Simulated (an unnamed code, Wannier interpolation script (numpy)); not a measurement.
## Strain and the Hall conductivities of NbH

How sensitive is the Hall response of NbH to the lattice?

Calculated with the unnamed code; PBE, plane waves, spinors with spin–orbit coupling; Wannier interpolation.

Most raw output is cut from this account.

## 1. Set-up

It takes space group I4/mmm (No. 139, tetragonal). Conventional cell: a = 3.214 Å, b = 3.214 Å, c = 3.969 Å, α = 90.00°, β = 90.00°, γ = 90.00°. Nearest to Nb lie 6 H at 1.98 to 2.27 Å. Nearest to H lie 6 Nb at 1.98 to 2.27 Å. Farther neighbours are not listed.

The cell is taken from the Materials Project. The cell comes from a database of computed structures and need not be a phase that has been made.

## 2. Self-consistent run, the unnamed code

Without spin–orbit coupling the spin Hall conductivity of a non-magnetic crystal vanishes, so the run uses two-component states. It also sets the energy scale for the windows of the Wannier step. A path through the zone is solved too, as a test for the model.

input.yaml reads:

```yaml
crystal:
  lattice:
    - [-1.606964, 1.606964, 1.984301]
    - [1.606964, -1.606964, 1.984301]
    - [1.606964, 1.606964, -1.984301]
  atoms:
    - { symbol: Nb, position: [0.0, 0.0, 0.0] }
    - { symbol: H, position: [0.5, 0.5, 0.0] }
kpoints:
  mp_grid: { grid: [9, 9, 9] }
  band_path:
    path:
      - [0.0, 0.0, 0.0]
      - [0.0, 0.0, 0.5]
      - [0.25, 0.25, 0.25]
      - [0.0, 0.5, 0.0]
      - [0.0, 0.0, 0.0]
      - [0.5, 0.5, -0.5]
    npoints: 15
scf:
  occupations: { method: fermi_dirac, width: 0.05 }
  n_extra_bands: 16
  max_iter: 120
hamiltonian:
  xc: pbe
magnetization:
  noncollinear: true
  spin_orbit: true
output:
  write_bands: true
  eigenvalues: true
checkpoint:
  write: ck
```

Started as:

```
$ dft run input.yaml --threads 2 --pin off --max-ram 5120MiB --backend cpu --events-out ev --progress --plain --runs-dir out
```

It took 4.9 s on 2 threads of Arm Neoverse V2, shared host; peak memory 0.38 GiB.

Read from the output:

```
Fermi energy : 16.92 eV
```

The run, held to time reversal, converged; its Fermi energy lies at 16.92 eV on this program's zero.

## 3. Wannier functions

The dense sums are done on a tight-binding model made from this coarse mesh. The frozen window covers the Fermi energy, where the model has to be best; the outer window reaches high to give the trial orbitals states to project on.

Trial orbitals: Nb 5s, Nb 5p, Nb 4d and H 1s (20 spinor functions). The windows are counted from the Fermi energy of the run before: outer to 48.0 eV above it, frozen to 3.0 eV.

input.yaml, the sections that differ from step 2:

```yaml
kpoints:
  mp_grid: { grid: [9, 9, 9] }
checkpoint:
  read: ck
output:
  wannier:
    kmesh: [6, 6, 6]
    projections:
      - { species: Nb, l: s, shell: 5 }
      - { species: Nb, l: p, shell: 5 }
      - { species: Nb, l: d, shell: 4 }
      - { species: H, l: s, shell: 1 }
    seedname: w
    disentanglement: { window: [7.18, 64.92], frozen_window: [7.18, 19.92] }
# crystal, scf, hamiltonian, magnetization: as in step 2
```

Run time: 19 s. Hardware: 2 threads; peak memory 0.76 GiB; 33 s of CPU time.

The run wrote the overlaps, projections and energies for the next step.

## 4. Berry-phase sums

The spin Berry curvature peaks sharply where spin–orbit coupling splits states near the Fermi energy, so the sum is repeated on finer meshes, and a temperature smooths the occupation step.

A script picks the subspace from the projections, lowers the spread by a short descent, and takes spin and orbital operators from the orthonormalised projections. Pairs of states closer than 0.02 eV are damped in the spin and orbital sums (the key broadening serves the optics alone). Meshes are rounded to multiples of the Wannier mesh, and the results are averaged over the point group, which imposes its zeros and equalities. The tops of the windows are set anew from the energies on the Wannier mesh. The key l_leaves_out drops the listed p shells from the orbital operator. 

berry.in reads:

```
seed = w
model = projections
fermi_energy = 16.91664
temperature = 100
threads = 2
electrons = 6
meshes = 30 30 30  60 60 60  84 84 84
reduce_mesh = true
outer_window = 7.18 64.32
frozen_window = 7.18 19.92
subspace_iterations = 15
spread_steps = 150
start = atomic
l_leaves_out = 2  # p shells of the metals
broadening = 0.1
bands_file = bands.tsv
path = 0 0 0  0 -0 0.5  0.25 0.25 0.25  0 0.5 -0  0 0 0  0.5 0.5 -0.5
check_window = 1.5
```

Started as:

```
$ python berry.py berry.in
```

Run time: 47 s. Hardware: 2 threads; peak memory 0.82 GiB; 81 s of CPU time.

Counting electrons on the dense mesh moves the Fermi energy by +33 meV from the typed one; the mesh and smearing of the self-consistent run and the miss of the model all enter. All sums of the script use the moved value.

The model follows the run's bands within 1.5 eV of the Fermi energy to 12 meV r.m.s. and 57 meV at worst, inside the 50 and 400 meV that were set as limits.

On the meshes from coarse to fine the spin Hall component z:xy at 100 K reads -366, -368 and -371 (hbar/e) S/cm. The last step changes it by under 1 %, so at the Fermi energy the sum has settled for this model.

T = 100 K, mesh [84, 84, 84]. The spin Hall conductivity by shift of the Fermi energy, zero at the neutral filling; values in (hbar/e) S/cm:

| shift of the Fermi energy (eV) | z:xy | x:yz | y:zx |
| --- | --- | --- | --- |
| -1.50 | -73.7 | -109 | -108 |
| -1.35 | -73.3 | -129 | -129 |
| -1.20 | -89.7 | -92.3 | -91.4 |
| -1.05 | -119 | -115 | -113 |
| -0.95 | -155 | -142 | -139 |
| -0.80 | -307 | -218 | -208 |
| -0.65 | -506 | -501 | -476 |
| -0.50 | -557 | -768 | -751 |
| -0.35 | -765 | -869 | -874 |
| -0.20 | -690 | -833 | -867 |
| -0.05 | -427 | -667 | -704 |
| 0.00 | -371 | -579 | -616 |
| 0.05 | -311 | -473 | -508 |
| 0.20 | -180 | -351 | -377 |
| 0.35 | -186 | -276 | -286 |
| 0.50 | -286 | -222 | -246 |
| 0.65 | -557 | -224 | -213 |
| 0.80 | -359 | -217 | -199 |
| 0.95 | -165 | -170 | -139 |
| 1.05 | -107 | -149 | -116 |
| 1.20 | -58.7 | -154 | -121 |
| 1.35 | -11.7 | -262 | -229 |
| 1.50 | -10.7 | -271 | -242 |

## 5. Self-consistent run, the unnamed code

The cell is changed (axial strain +0.040, counted from the unstrained cell), and the chain is run anew.

The cell differs from the one that the last finished run ended in (a 3.017 → 3.037 Å, b 3.017 → 3.037 Å, c 3.017 → 3.037 Å, α 115.6 → 117.5°, β 115.6 → 117.5°, γ 97.7 → 94.4°).

input.yaml, the sections that differ from step 3:

```yaml
crystal:
  lattice:
    - [-1.57575784, 1.57575784, 2.06367304]
    - [1.57575784, -1.57575784, 2.06367304]
    - [1.57575784, 1.57575784, -2.06367304]
  atoms:
    - { symbol: Nb, position: [0.0, 0.0, 0.0] }
    - { symbol: H, position: [0.5, 0.5, 0.0] }
kpoints:
  mp_grid: { grid: [9, 9, 9] }
  band_path:
    path:
      - [0.0, 0.0, 0.0]
      - [0.0, 0.0, 0.5]
      - [0.25, 0.25, 0.25]
      - [0.0, 0.5, 0.0]
      - [0.0, 0.0, 0.0]
      - [0.5, 0.5, -0.5]
    npoints: 15
output:
  write_bands: true
  eigenvalues: true
checkpoint:
  write: ck
# scf, hamiltonian, magnetization: as in step 3
```

Started as:

```
$ dft run input.yaml --threads 2 --pin off --max-ram 5120MiB --backend cpu --events-out ev --progress --plain --runs-dir out
```

Wall time 4.9 s (2 threads); peak memory 0.38 GiB; 9.6 s of CPU time.

Numbers from this step:

```yaml
fermi_energy: 16.84 eV
```

The run, held to time reversal, converged; its Fermi energy lies at 16.84 eV on this program's zero.

## 6. Wannier functions

The Wannier step is made anew for this run.

Trial orbitals: Nb 5s, Nb 5p, Nb 4d and H 1s (20 spinor functions). The windows are counted from the Fermi energy of the run before: outer to 48.0 eV above it, frozen to 3.0 eV.

input.yaml, the sections that differ from step 5:

```yaml
kpoints:
  mp_grid: { grid: [9, 9, 9] }
checkpoint:
  read: ck
output:
  wannier:
    kmesh: [6, 6, 6]
    projections:
      - { species: Nb, l: s, shell: 5 }
      - { species: Nb, l: p, shell: 5 }
      - { species: Nb, l: d, shell: 4 }
      - { species: H, l: s, shell: 1 }
    seedname: w
    disentanglement: { window: [7.19, 64.84], frozen_window: [7.19, 19.84] }
# crystal, scf, hamiltonian, magnetization: as in step 5
```

It took 19 s on 2 threads; peak memory 0.76 GiB; 32 s of CPU time.

The run warns that some states missed the solver's threshold; the test on the path below shows whether that reached the model.

The run wrote the overlaps, projections and energies for the next step.

## 7. Interpolation on dense meshes

The script again builds its own model from the overlaps and sums it.

berry.in reads:

```
seed = w
model = projections
fermi_energy = 16.83544
temperature = 100
threads = 2
electrons = 6
meshes = 30 30 30  60 60 60  84 84 84
reduce_mesh = true
outer_window = 7.19 63.31
frozen_window = 7.19 19.84
subspace_iterations = 15
spread_steps = 150
start = atomic
broadening = 0.1
bands_file = bands.tsv
path = 0 0 0  -0 0 0.5  0.25 0.25 0.25  0 0.5 -0  0 0 0  0.5 0.5 -0.5
check_window = 1.5
```

Started as:

```
$ python berry.py berry.in
```

Wall time 44 s (2 threads); peak memory 0.77 GiB; 79 s of CPU time.

Counting electrons on the dense mesh moves the Fermi energy by -28 meV from the typed one; the mesh and smearing of the self-consistent run and the miss of the model all enter. All sums of the script use the moved value.

The model follows the run's bands within 1.5 eV of the Fermi energy to 8.9 meV r.m.s. and 43 meV at worst, inside the 50 and 400 meV that were set as limits.

On the meshes from coarse to fine the spin Hall component z:xy at 100 K reads -539, -545 and -543 (hbar/e) S/cm. The last step changes it by under 1 %, so at the Fermi energy the sum has settled for this model.

## 8. SCF on spinors, the unnamed code

The cell is changed (axial strain -0.040, counted from the unstrained cell), and the chain is run anew.

The cell differs from the one that the last finished run ended in (a 3.037 → 3.001 Å, b 3.037 → 3.001 Å, c 3.037 → 3.001 Å, α 117.5 → 113.8°, β 117.5 → 113.8°, γ 94.4 → 101.2°).

input.yaml, the sections that differ from step 6:

```yaml
crystal:
  lattice:
    - [-1.64010076, 1.64010076, 1.90492896]
    - [1.64010076, -1.64010076, 1.90492896]
    - [1.64010076, 1.64010076, -1.90492896]
  atoms:
    - { symbol: Nb, position: [0.0, 0.0, 0.0] }
    - { symbol: H, position: [0.5, 0.5, 0.0] }
kpoints:
  mp_grid: { grid: [9, 9, 9] }
  band_path:
    path:
      - [0.0, 0.0, 0.0]
      - [0.0, 0.0, 0.5]
      - [0.25, 0.25, 0.25]
      - [0.0, 0.5, 0.0]
      - [0.0, 0.0, 0.0]
      - [0.5, 0.5, -0.5]
    npoints: 15
output:
  write_bands: true
  eigenvalues: true
checkpoint:
  write: ck
# scf, hamiltonian, magnetization: as in step 6
```

Started as:

```
$ dft run input.yaml --threads 2 --pin off --max-ram 5120MiB --backend cpu --events-out ev --progress --plain --runs-dir out
```

Run time: 4.8 s. Hardware: 2 threads; peak memory 0.38 GiB.

Read from the output:

| Property | Result |
| --- | --- |
| Fermi energy | 17.01 eV |

The run, held to time reversal, converged; its Fermi energy lies at 17.01 eV on this program's zero.

## 9. The Wannier set

Trial orbitals: Nb 5s, Nb 5p, Nb 4d and H 1s (20 spinor functions). The windows are counted from the Fermi energy of the run before: outer to 48.0 eV above it, frozen to 3.0 eV.

input.yaml, the sections that differ from step 8:

```yaml
kpoints:
  mp_grid: { grid: [9, 9, 9] }
checkpoint:
  read: ck
output:
  wannier:
    kmesh: [6, 6, 6]
    projections:
      - { species: Nb, l: s, shell: 5 }
      - { species: Nb, l: p, shell: 5 }
      - { species: Nb, l: d, shell: 4 }
      - { species: H, l: s, shell: 1 }
    seedname: w
    disentanglement: { window: [7.17, 65.01], frozen_window: [7.17, 20.01] }
# crystal, scf, hamiltonian, magnetization: as in step 8
```

It took 19 s on 2 threads; peak memory 0.76 GiB; 33 s of CPU time.

The run wrote the overlaps, projections and energies for the next step.

## 10. Interpolation on dense meshes

berry.in reads:

```
seed = w
model = projections
fermi_energy = 17.00656
temperature = 100
threads = 2
electrons = 6
meshes = 24 24 24  60 60 60  84 84 84
reduce_mesh = true
outer_window = 7.17 64.26
frozen_window = 7.17 20.01
subspace_iterations = 15
spread_steps = 150
start = atomic
broadening = 0.1
bands_file = bands.tsv
path = 0 0 0  0 -0 0.5  0.25 0.25 0.25  -0 0.5 0  0 0 0  0.5 0.5 -0.5
check_window = 1.5
```

Started as:

```
$ python berry.py berry.in
```

It took 44 s on 2 threads; peak memory 0.86 GiB; 75 s of CPU time.

Counting electrons on the dense mesh moves the Fermi energy by +37 meV from the typed one; the mesh and smearing of the self-consistent run and the miss of the model all enter. All sums of the script use the moved value.

The model follows the run's bands within 1.5 eV of the Fermi energy to 13 meV r.m.s. and 57 meV at worst, inside the 50 and 400 meV that were set as limits.

On the meshes from coarse to fine the spin Hall component z:xy at 100 K reads -431, -492 and -471 (hbar/e) S/cm. The last step changes it by about 4 %.

## 11. Trends

| run | spin Hall conductivity ((hbar/e) S/cm) | miss along the path near the Fermi energy, r.m.s. (eV) | core-minutes |
| --- | --- | --- | --- |
| unstrained | -371 | 0.0124 | 2.4 |
| axial strain +0.040 | -543 | 0.00894 | 2.2 |
| axial strain -0.040 | -471 | 0.0133 | 2.3 |

The runs together, line y:zx. Table of spin Hall conductivity, y:zx by shift of the Fermi energy, zero at the neutral filling; values in (hbar/e) S/cm:

| shift of the Fermi energy (eV) | unstrained | axial strain +0.040 | axial strain -0.040 |
| --- | --- | --- | --- |
| -1.50 | -108 | -64.3 | -114 |
| -1.40 | -147 | -108 | -136 |
| -1.30 | -104 | -64.8 | -196 |
| -1.20 | -91.4 | -54.9 | -137 |
| -1.10 | -104 | -63 | -138 |
| -1.00 | -125 | -81.8 | -162 |
| -0.90 | -157 | -106 | -200 |
| -0.80 | -208 | -138 | -368 |
| -0.65 | -476 | -226 | -662 |
| -0.55 | -700 | -380 | -670 |
| -0.45 | -800 | -730 | -764 |
| -0.35 | -874 | -900 | -920 |
| -0.25 | -885 | -757 | -785 |
| -0.15 | -833 | -663 | -672 |
| -0.05 | -704 | -631 | -574 |
| 0.00 | -616 | -636 | -501 |
| 0.05 | -508 | -640 | -448 |
| 0.15 | -436 | -630 | -345 |
| 0.25 | -341 | -532 | -294 |
| 0.35 | -286 | -384 | -247 |
| 0.45 | -242 | -343 | -217 |
| 0.55 | -201 | -300 | -195 |
| 0.65 | -213 | -218 | -157 |
| 0.80 | -199 | -299 | -168 |
| 0.90 | -149 | -265 | -117 |
| 1.00 | -132 | -200 | -54.3 |
| 1.10 | -114 | -166 | -73 |
| 1.20 | -121 | -147 | -280 |
| 1.30 | -156 | -140 | -116 |
| 1.40 | -367 | -142 | -99.6 |
| 1.50 | -242 | -153 | -94.4 |

The three components z:xy, x:yz and y:zx, in (ħ/e) S/cm:

| run | z:xy | x:yz | y:zx |
| --- | --- | --- | --- |
| unstrained | -371 | -579 | -616 |
| axial strain +0.040 | -543 | -591 | -636 |
| axial strain -0.040 | -471 | -474 | -501 |

## 12. Results

* spin Hall conductivity z:xy, unstrained: -371 (hbar/e) S/cm
* spin Hall conductivity z:xy, axial strain +0.040: -543 (hbar/e) S/cm
* spin Hall conductivity z:xy, axial strain -0.040: -471 (hbar/e) S/cm

In words: The component that moves most, z:xy, spans -543 to -371 (ħ/e) S/cm over the 3 runs whose values stand. Atoms moved with the cell and were not relaxed. The key l_leaves_out is set in some of the runs alone, so the orbital Hall values in their logs rest on different operators. Axial strain changes the main axis by the stated share at fixed volume. Only the intrinsic part is computed; wherever there are carriers, scattering adds side-jump and skew parts of either sign. The cell comes from a database of computed structures and need not be a phase that has been made.

[Logs and program files are shortened in this print: banners, set-up blocks, solver, clock and traceback lines can be left out without a mark of their own.]

[Logs are printed without paths, hosts, clocks, repeated set-up lines and the standing remarks that a program may print on its own settings, such as how far it seeks lower states.]

[Hosts, paths, dates, database ids (printed as entryN), source tags and the programs' standing remarks are cut or masked in the printed files.]

[Where a cell is said to come from a database of computed structures, the database is the Materials Project.]

[Lattice constants of own cells that a recipe calls measured were typed without a cited source.]
